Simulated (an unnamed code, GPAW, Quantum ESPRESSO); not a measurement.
# Bands by layer and vacuum level of the (111) face of bcc Li (12-atom slab), part 5 of 6

How far below the vacuum do the levels of the (111) face of bcc Li (12-atom slab) lie, and where along the normal do they sit?

unnamed code, Quantum ESPRESSO 7.5 and GPAW 26.7.0; DFT, PBE, plane-wave PAW, default files, scalar-relativistic (the session's first sound run).

So far, work function, upper face (eV): step 3 (relaxing the atoms, PBE) 2.93; step 4 (bands by layer, PBE) 2.91; step 6 (Quantum ESPRESSO: planar potential) 2.91.

**8. Quantum ESPRESSO: bands**

Level of this step: DFT, PBE, plane waves, ultrasoft GBRV pseudopotentials, scalar-relativistic (Quantum ESPRESSO).

The bands are solved at chosen points on the fixed potential, and their plane-wave coefficients give each state's share by layer.

Input file bands.in:

```
&control
  calculation = 'bands'
  prefix = 'pes'
  outdir = './tmp'
  pseudo_dir = './pp'
  verbosity = 'high'
/
&system
  ibrav = 0
  nat = 12
  ntyp = 1
  ecutwfc = 40.0
  ecutrho = 200.0
  occupations = 'smearing'
  nbnd = 35
  smearing = 'fd'
  degauss = 0.00367
/
&electrons
  conv_thr = 7.2e-08
  mixing_beta = 0.3
  electron_maxstep = 120
  mixing_mode = 'local-TF'
  diago_full_acc = .true.
/
ATOMIC_SPECIES
Li 6.9400 li_pbe_v1.4.uspp.F.UPF
CELL_PARAMETERS angstrom
 4.962899654 0.000000000 0.000000000
 2.481449827 4.297997177 0.000000000
 0.000000000 0.000000000 24.143524148
ATOMIC_POSITIONS crystal
Li 0.000000000 -0.000000000 0.727202591
Li 0.333333333 0.333333333 0.680702906
Li 0.666666667 0.666666667 0.649966900
Li -0.000000000 0.000000000 0.605477121
Li 0.333333333 0.333333333 0.562939091
Li 0.666666667 0.666666667 0.520979697
Li 0.000000000 0.000000000 0.479020303
Li 0.333333333 0.333333333 0.437060909
Li 0.666666667 0.666666667 0.394522879
Li 0.000000000 -0.000000000 0.350033100
Li 0.333333333 0.333333333 0.319297094
Li 0.666666667 0.666666667 0.272797409
K_POINTS crystal
38
 -0.33333333 0.33333333 0.00000000 1
 -0.37500000 0.31250000 0.00000000 1
 -0.41666667 0.29166667 0.00000000 1
 -0.45833333 0.27083333 0.00000000 1
 0.50000000 0.25000000 0.00000000 1
 0.45833333 0.22916667 0.00000000 1
 ! [... 30 more points ...]
 -0.37500000 0.25000000 0.00000000 1
 -0.35416667 0.29166667 0.00000000 1
```

Run with:

```console
$ OMP_NUM_THREADS=1 mpirun -n 4 pw.x -nk 4 -in bands.in > bands.out
```

What it wrote:

```text
[banner, memory and clock lines left out]
Program PWSCF v.7.5 starts

          URL

     Atomic positions and unit cell read from directory:
     ./tmp/pes.save/

     Message from routine setup:
     using ibrav=0 with symmetry is DISCOURAGED, use correct ibrav instead

     G-vector sticks info

     bravais-lattice index     =            0
     lattice parameter (alat)  =       9.3785  a.u.
     unit-cell volume          =    3475.3527 (a.u.)^3
     number of atoms/cell      =           12
     number of atomic types    =            1
     number of electrons       =        36.00
     number of Kohn-Sham states=           35
     kinetic-energy cutoff     =      40.0000  Ry
     charge density cutoff     =     200.0000  Ry
     Exchange-correlation=  SLA  PW   PBX  PBC
                           (   1   4   3   4   0   0   0)

     celldm(1)=   9.378521  celldm(2)=   0.000000  celldm(3)=   0.000000
     celldm(4)=   0.000000  celldm(5)=   0.000000  celldm(6)=   0.000000

     crystal axes: (cart. coord. in units of alat)
               a(1) = (   1.000000   0.000000   0.000000 )
               a(2) = (   0.500000   0.866025   0.000000 )
               a(3) = (   0.000000   0.000000   4.864802 )

     reciprocal axes: (cart. coord. in units 2 pi/alat)
               b(1) = (  1.000000 -0.577350  0.000000 )
               b(2) = (  0.000000  1.154701  0.000000 )
               b(3) = (  0.000000  0.000000  0.205558 )

     PseudoPot. # 1 for Li read from file:
     ./pp/li_pbe_v1.4.uspp.F.UPF
     Pseudo is Ultrasoft, Zval =  3.0
     Generated by new atomic code, or converted to UPF format
     Using radial grid of  751 points,  5 beta functions with:
                l(1) =   0
                l(2) =   0
                l(3) =   0
                l(4) =   1
                l(5) =   1
     Q(r) pseudized with 10 coefficients,  rinner =    1.150   1.150   1.150

     atomic species   valence    mass     pseudopotential
     Li                3.00     6.94000     Li( 1.00)

     12 Sym. Ops., with inversion, found ( 6 have fractional translation)

                                    s                        frac. trans.

      isym =  1     identity

 cryst.   s( 1) = (     1          0          0      )
                  (     0          1          0      )
                  (     0          0          1      )

 cart.    s( 1) = (  1.0000000  0.0000000  0.0000000 )
                  (  0.0000000  1.0000000  0.0000000 )
                  (  0.0000000  0.0000000  1.0000000 )

      isym =  2     180 deg rotation - cart. axis [1,0,0]

 cryst.   s( 2) = (     1          0          0      )    f =(  0.3333333 )
                  (     1         -1          0      )       (  0.3333333 )
                  (     0          0         -1      )       (  0.0000000 )

 cart.    s( 2) = (  1.0000000  0.0000000  0.0000000 )    f =(  0.5000000 )
                  (  0.0000000 -1.0000000  0.0000000 )       (  0.2886751 )
                  (  0.0000000  0.0000000 -1.0000000 )       (  0.0000000 )

      isym =  3     120 deg rotation - cryst. axis [0,0,1]

 cryst.   s( 3) = (    -1          1          0      )
                  (    -1          0          0      )
                  (     0          0          1      )

 cart.    s( 3) = ( -0.5000000 -0.8660254  0.0000000 )
                  (  0.8660254 -0.5000000  0.0000000 )
                  (  0.0000000  0.0000000  1.0000000 )

      isym =  4     120 deg rotation - cryst. axis [0,0,-1]

 cryst.   s( 4) = (     0         -1          0      )
                  (     1         -1          0      )
                  (     0          0          1      )

 cart.    s( 4) = ( -0.5000000  0.8660254  0.0000000 )
                  ( -0.8660254 -0.5000000  0.0000000 )
                  (  0.0000000  0.0000000  1.0000000 )

      isym =  5     180 deg rotation - cryst. axis [0,1,0]

 cryst.   s( 5) = (     0         -1          0      )    f =(  0.3333333 )
                  (    -1          0          0      )       (  0.3333333 )
                  (     0          0         -1      )       (  0.0000000 )

 cart.    s( 5) = ( -0.5000000 -0.8660254  0.0000000 )    f =(  0.5000000 )
                  ( -0.8660254  0.5000000  0.0000000 )       (  0.2886751 )
                  (  0.0000000  0.0000000 -1.0000000 )       (  0.0000000 )

      isym =  6     180 deg rotation - cryst. axis [1,1,0]

 cryst.   s( 6) = (    -1          1          0      )    f =(  0.3333333 )
                  (     0          1          0      )       (  0.3333333 )
                  (     0          0         -1      )       (  0.0000000 )

 cart.    s( 6) = ( -0.5000000  0.8660254  0.0000000 )    f =(  0.5000000 )
                  (  0.8660254  0.5000000  0.0000000 )       (  0.2886751 )
                  (  0.0000000  0.0000000 -1.0000000 )       (  0.0000000 )

      isym =  7     inversion

 cryst.   s( 7) = (    -1          0          0      )    f =(  0.3333333 )
                  (     0         -1          0      )       (  0.3333333 )
                  (     0          0         -1      )       (  0.0000000 )

 cart.    s( 7) = ( -1.0000000  0.0000000  0.0000000 )    f =(  0.5000000 )
                  (  0.0000000 -1.0000000  0.0000000 )       (  0.2886751 )
                  (  0.0000000  0.0000000 -1.0000000 )       (  0.0000000 )

      isym =  8     inv. 180 deg rotation - cart. axis [1,0,0]

 cryst.   s( 8) = (    -1          0          0      )
                  (    -1          1          0      )
                  (     0          0          1      )

 cart.    s( 8) = ( -1.0000000  0.0000000  0.0000000 )
                  (  0.0000000  1.0000000  0.0000000 )
                  (  0.0000000  0.0000000  1.0000000 )

      isym =  9     inv. 120 deg rotation - cryst. axis [0,0,1]

 cryst.   s( 9) = (     1         -1          0      )    f =(  0.3333333 )
                  (     1          0          0      )       (  0.3333333 )
                  (     0          0         -1      )       (  0.0000000 )

 cart.    s( 9) = (  0.5000000  0.8660254  0.0000000 )    f =(  0.5000000 )
                  ( -0.8660254  0.5000000  0.0000000 )       (  0.2886751 )
                  (  0.0000000  0.0000000 -1.0000000 )       (  0.0000000 )

      isym = 10     inv. 120 deg rotation - cryst. axis [0,0,-1]

 cryst.   s(10) = (     0          1          0      )    f =(  0.3333333 )
                  (    -1          1          0      )       (  0.3333333 )
                  (     0          0         -1      )       (  0.0000000 )

 cart.    s(10) = (  0.5000000 -0.8660254  0.0000000 )    f =(  0.5000000 )
                  (  0.8660254  0.5000000  0.0000000 )       (  0.2886751 )
[...]
k(   34) = (  -0.4375000   0.1250000   0.0000000), wk =   0.0526316
        k(   35) = (  -0.4166667   0.1666667   0.0000000), wk =   0.0526316
        k(   36) = (  -0.3958333   0.2083333   0.0000000), wk =   0.0526316
        k(   37) = (  -0.3750000   0.2500000   0.0000000), wk =   0.0526316
        k(   38) = (  -0.3541667   0.2916667   0.0000000), wk =   0.0526316

     Dense  grid:   165769 G-vectors     FFT dimensions: (  45,  45, 216)

     Smooth grid:   118737 G-vectors     FFT dimensions: (  45,  45, 192)

     The potential is recalculated from file :
     ./tmp/pes.save/charge-density

     negative rho (up, down):  7.598E-07 0.000E+00
     Starting wfcs are   60 randomized atomic wfcs

     Band Structure Calculation
     Davidson diagonalization with overlap

     Computing kpt #:     1  of    10 on this pool

     Computing kpt #:     2  of    10 on this pool

     Computing kpt #:     3  of    10 on this pool

     Computing kpt #:     4  of    10 on this pool

     Computing kpt #:     5  of    10 on this pool

     Computing kpt #:     6  of    10 on this pool

     Computing kpt #:     7  of    10 on this pool

     Computing kpt #:     8  of    10 on this pool

     Computing kpt #:     9  of    10 on this pool

     Computing kpt #:    10  of    10 on this pool

     ethr =  2.00E-10,  avg # of iterations = 71.7

     End of band structure calculation

          k =-0.3333 0.5774 0.0000 ( 14826 PWs)   bands (ev):

   -48.5967 -48.5967 -47.8413 -47.8413 -47.6075 -47.6075 -47.5984 -47.5953
   -47.5853 -47.5853 -47.4761 -47.4761  -2.2914  -2.2896  -2.2896  -1.8880
    -1.8880  -1.8731  -1.1197  -1.1197  -1.0823  -0.2614  -0.2614   0.0694
     0.4354   1.3935   1.3935   2.7204   2.7204   3.1833   3.6525   3.6525
     3.7415   4.3979   4.5947

          k =-0.3750 0.5774 0.0000 ( 14848 PWs)   bands (ev):

   -48.5967 -48.5967 -47.8413 -47.8413 -47.6075 -47.6075 -47.5984 -47.5953
   -47.5856 -47.5849 -47.4761 -47.4761  -2.5296  -2.1817  -2.1596  -2.0992
    -1.7656  -1.7458  -1.3419  -0.9972  -0.9596  -0.4247  -0.1567   0.1313
     0.4282   1.3755   1.4273   2.6306   2.8185   3.2249   3.4006   3.8065
     3.8560   4.2415   4.3510

          k =-0.4167 0.5774 0.0000 ( 14874 PWs)   bands (ev):

   -48.5967 -48.5967 -47.8413 -47.8413 -47.6075 -47.6075 -47.5985 -47.5953
   -47.5860 -47.5845 -47.4761 -47.4761  -2.7571  -2.3580  -2.0133  -2.0037
    -1.6758  -1.5984  -1.5135  -0.8738  -0.8116  -0.6113  -0.0926   0.2468
     0.4357   1.4057   1.4368   2.5662   2.9439   3.1538   3.3174   3.9353
     3.9653   3.9830   4.1482

          k =-0.4583 0.5774 0.0000 ( 14845 PWs)   bands (ev):

   -48.5967 -48.5967 -47.8413 -47.8413 -47.6075 -47.6075 -47.5986 -47.5953
   -47.5863 -47.5840 -47.4761 -47.4760  -2.9708  -2.5693  -1.8583  -1.8441
    -1.8114  -1.4362  -1.4236  -0.8840  -0.6525  -0.6507  -0.1075   0.3750
     0.5108   1.4164   1.4738   2.5651   2.9148   3.1116   3.4330   3.7239
     3.7625   4.1223   4.2099

          k = 0.5000 0.0000 0.0000 ( 14825 PWs)   bands (ev):

[...]
3.5911   4.0431   4.0829

          k = 0.4583 0.0000 0.0000 ( 14821 PWs)   bands (ev):

[...]
3.7126   3.8277   3.8710

          k = 0.4167-0.0000 0.0000 ( 14839 PWs)   bands (ev):

[...]
3.6661   3.7538   3.8048

          k = 0.3750 0.0000 0.0000 ( 14857 PWs)   bands (ev):

[...]
3.4697   3.7142   3.8180

          k = 0.3333 0.0000 0.0000 ( 14861 PWs)   bands (ev):

[...]
3.2811   3.5617   3.6920

          k = 0.2917-0.0000 0.0000 ( 14877 PWs)   bands (ev):

[...]
3.4007   3.4713   3.5768

          k = 0.2500 0.0000 0.0000 ( 14891 PWs)   bands (ev):

[...]
3.2379   3.5760   3.6281

          k = 0.2083 0.0000 0.0000 ( 14911 PWs)   bands (ev):

[...]
3.0708   3.6646   3.7021

          k = 0.1667-0.0000 0.0000 ( 14919 PWs)   bands (ev):

[...]
2.9658   3.5910   3.6609

          k = 0.1250 0.0000 0.0000 ( 14905 PWs)   bands (ev):

[...]
3.1478   3.5197   3.5673

          k = 0.0833 0.0000 0.0000 ( 14897 PWs)   bands (ev):

[...]
3.2015   3.4180   3.5800

          k = 0.0417-0.0000 0.0000 ( 14879 PWs)   bands (ev):

[...]
3.0492   3.3102   3.6130

          k = 0.0000 0.0000 0.0000 ( 14875 PWs)   bands (ev):

[...]
k = 0.0357-0.0206 0.0000 ( 14867 PWs)   bands (ev):

[...]
k = 0.0714-0.0412 0.0000 ( 14911 PWs)   bands (ev):

[...]
k = 0.1071-0.0619 0.0000 ( 14899 PWs)   bands (ev):

[...]
k = 0.1429-0.0825 0.0000 ( 14917 PWs)   bands (ev):

[...]
k = 0.1786-0.1031 0.0000 ( 14890 PWs)   bands (ev):

[...]
k = 0.2143-0.1237 0.0000 ( 14886 PWs)   bands (ev):

[...]
k = 0.2500-0.1443 0.0000 ( 14870 PWs)   bands (ev):

[...]
k = 0.2857-0.1650 0.0000 ( 14878 PWs)   bands (ev):

[...]
k = 0.3214-0.1856 0.0000 ( 14834 PWs)   bands (ev):

[...]
k = 0.3571-0.2062 0.0000 ( 14814 PWs)   bands (ev):

[...]
k = 0.3929-0.2268 0.0000 ( 14826 PWs)   bands (ev):

[...]
k = 0.4286-0.2474 0.0000 ( 14824 PWs)   bands (ev):

[...]
k = 0.4643-0.2681 0.0000 ( 14828 PWs)   bands (ev):

[...]
k = 0.5000-0.2887 0.0000 ( 14826 PWs)   bands (ev):

[...]
3.2547   3.6700   3.6779

          k =-0.4792 0.3248 0.0000 ( 14824 PWs)   bands (ev):

[...]
3.2522   3.6316   3.6987

          k =-0.4583 0.3608 0.0000 ( 14824 PWs)   bands (ev):

[...]
3.2053   3.5945   3.7775

          k =-0.4375 0.3969 0.0000 ( 14798 PWs)   bands (ev):

[...]
3.3212   3.6910   3.8739

          k =-0.4167 0.4330 0.0000 ( 14802 PWs)   bands (ev):

[...]
3.5164   3.8691   3.8866

          k =-0.3958 0.4691 0.0000 ( 14810 PWs)   bands (ev):

[...]
3.6888   3.7730   4.1151

          k =-0.3750 0.5052 0.0000 ( 14832 PWs)   bands (ev):

   -48.5967 -48.5967 -47.8413 -47.8413 -47.6075 -47.6075 -47.5985 -47.5953
   -47.5859 -47.5846 -47.4761 -47.4761  -2.5071  -2.5036  -2.1093  -2.0964
    -1.7685  -1.4293  -1.3197  -1.2713  -0.6186  -0.4529  -0.3009   0.3536
     0.3947   1.3248   1.5118   2.6703   2.7408   3.2784   3.4487   3.5004
     3.9835   4.0522   4.2818

          k =-0.3542 0.5413 0.0000 ( 14840 PWs)   bands (ev):

   -48.5967 -48.5967 -47.8413 -47.8413 -47.6075 -47.6075 -47.5984 -47.5953
   -47.5856 -47.5849 -47.4761 -47.4761  -2.4067  -2.4037  -2.0609  -1.9952
    -1.9785  -1.6378  -1.2260  -1.2158  -0.8572  -0.3711  -0.2358   0.1625
     0.4242   1.3527   1.4489   2.6660   2.7638   3.2361   3.5171   3.5722
     3.9786   4.2856   4.4341

     XML data file, pseudopotentials, collected wavefunctions

```

A(k,E), total over k along the path and E. Zero: Fermi level.

Ten even steps from '_' (0.02 eV⁻¹) to '@' (7.93 eV⁻¹), each cell a mean:
```
......::::::::--++++****==++**++++++++++++========--::......
..........::------==##%%@@@@##**++==--------------::........
--------------::------++##**==------==----::::::::::--------
......::--::::----==++==--==++++==--::------------::::......
------::::::----==++--......::========----::::::------------
==------==--==++++--::......::::--======--====------------==
--========++++==....__________....--==------======++==------
======++++==::......................::--------::::--==++====
++++**==::::........__________......::::--------------==++++
**++--::::..............................::--------======++**
..::::::..................................::--====----::::..
______..::::..........................::::::....____________
__________..::::::::::......::::::::::....__________________
________________........::..........________________________
____________________________________________________________
____________________________________________________________
____________________________________________________________
____________________________________________________________
____________________________________________________________
____________________________________________________________
____________________________________________________________
____________________________________________________________
```
Columns: k along the path (Å⁻¹) from 0 to 2.00; rows upwards: E (eV) from -7.7 to 3.60.

Peaks of A(k,E) at the labelled points: for each region the eleven nearest the zero at most, each over 6 % of that point's highest, and the highest may be left out; weight and spread sum the levels within three half widths or 0.3 eV, so near peaks share levels. Peaks of the spectral function, the first 40 of 64 rows:

| point | weight on | E (eV) | A (1/eV) | weight near the peak | rms spread of levels (eV) |
| --- | --- | --- | --- | --- | --- |
| K | total | -1.3 | 5.933 | 6 | 0.204 |
| K | total | -0.92 | 6.108 | 6 | 0.204 |
| K | total | -0.14 | 5.429 | 3 | 0.018 |
| K | total | 0.72 | 4.165 | 3 | 0.156 |
| K | total | 1.38 | 2.529 | 2 | 0.183 |
| K | total | 2.38 | 3.457 | 2 | 0 |
| K | top | -1.26 | 1.086 | 1.373 | 0.191 |
| K | top | -0.9 | 1.72 | 1.373 | 0.191 |
| K | top | -0.14 | 1.532 | 0.85 | 0.017 |
| K | top | 0.74 | 1.124 | 0.876 | 0.164 |
| K | top | 1.02 | 1.043 | 1.221 | 0.285 |
| K | top | 1.38 | 0.862 | 0.726 | 0.183 |
| K | top | 2.38 | 1.507 | 0.894 | 0 |
| K | middle | -1.3 | 2.949 | 2.298 | 0.18 |
| K | middle | -0.12 | 2.163 | 1.233 | 0.018 |
| K | middle | 0.72 | 1.572 | 0.989 | 0.118 |
| K | middle | 2.36 | 0.255 | 0.11 | 0 |
| Γ | total | -3.32 | 2.011 | 2 | 0.203 |
| Γ | total | -2.96 | 2.078 | 2 | 0.203 |
| Γ | total | -2.2 | 1.873 | 1 | 0 |
| Γ | total | -1.26 | 1.834 | 1 | 0 |
| Γ | total | -0.28 | 1.845 | 1 | 0 |
| Γ | total | 0.8 | 1.953 | 1 | 0 |
| Γ | total | 1.82 | 2.748 | 3 | 0.263 |
| Γ | total | 2.42 | 7.973 | 10 | 0.234 |
| Γ | total | 2.84 | 9.98 | 10 | 0.234 |
| Γ | top | -2.94 | 0.591 | 0.448 | 0.186 |
| Γ | top | -2.2 | 0.582 | 0.318 | 0 |
| Γ | top | -1.26 | 0.531 | 0.288 | 0 |
| Γ | top | -0.28 | 0.595 | 0.328 | 0 |
| Γ | top | 0.8 | 0.667 | 0.359 | 0 |
| Γ | top | 1.8 | 0.761 | 0.656 | 0.279 |
| Γ | top | 2.84 | 2.781 | 2.413 | 0.214 |
| Γ | middle | -3.34 | 1.028 | 0.785 | 0.176 |
| Γ | middle | -2.2 | 0.645 | 0.35 | 0 |
| Γ | middle | -1.26 | 0.609 | 0.336 | 0 |
| Γ | middle | -0.28 | 0.417 | 0.211 | 0 |
| Γ | middle | 0.82 | 0.52 | 0.256 | 0 |
| Γ | middle | 2.4 | 3.57 | 3.153 | 0.219 |
| M | total | -1.78 | 4.013 | 4 | 0.201 |

(Continued in part 6 of 6.)

[Logs are printed without paths, hosts, clocks, repeated set-up lines and the standing remarks that a program may print on its own settings, such as how far it seeks lower states.]

[Hosts, paths, dates, database ids (printed as entryN), source tags and the programs' standing remarks are cut or masked in the printed files.]

[Maps of the electrostatic potential energy from the unnamed code leave out the sawtooth potential of an applied field or a dipole correction, so their vacuum need not be flat; work functions include it.]
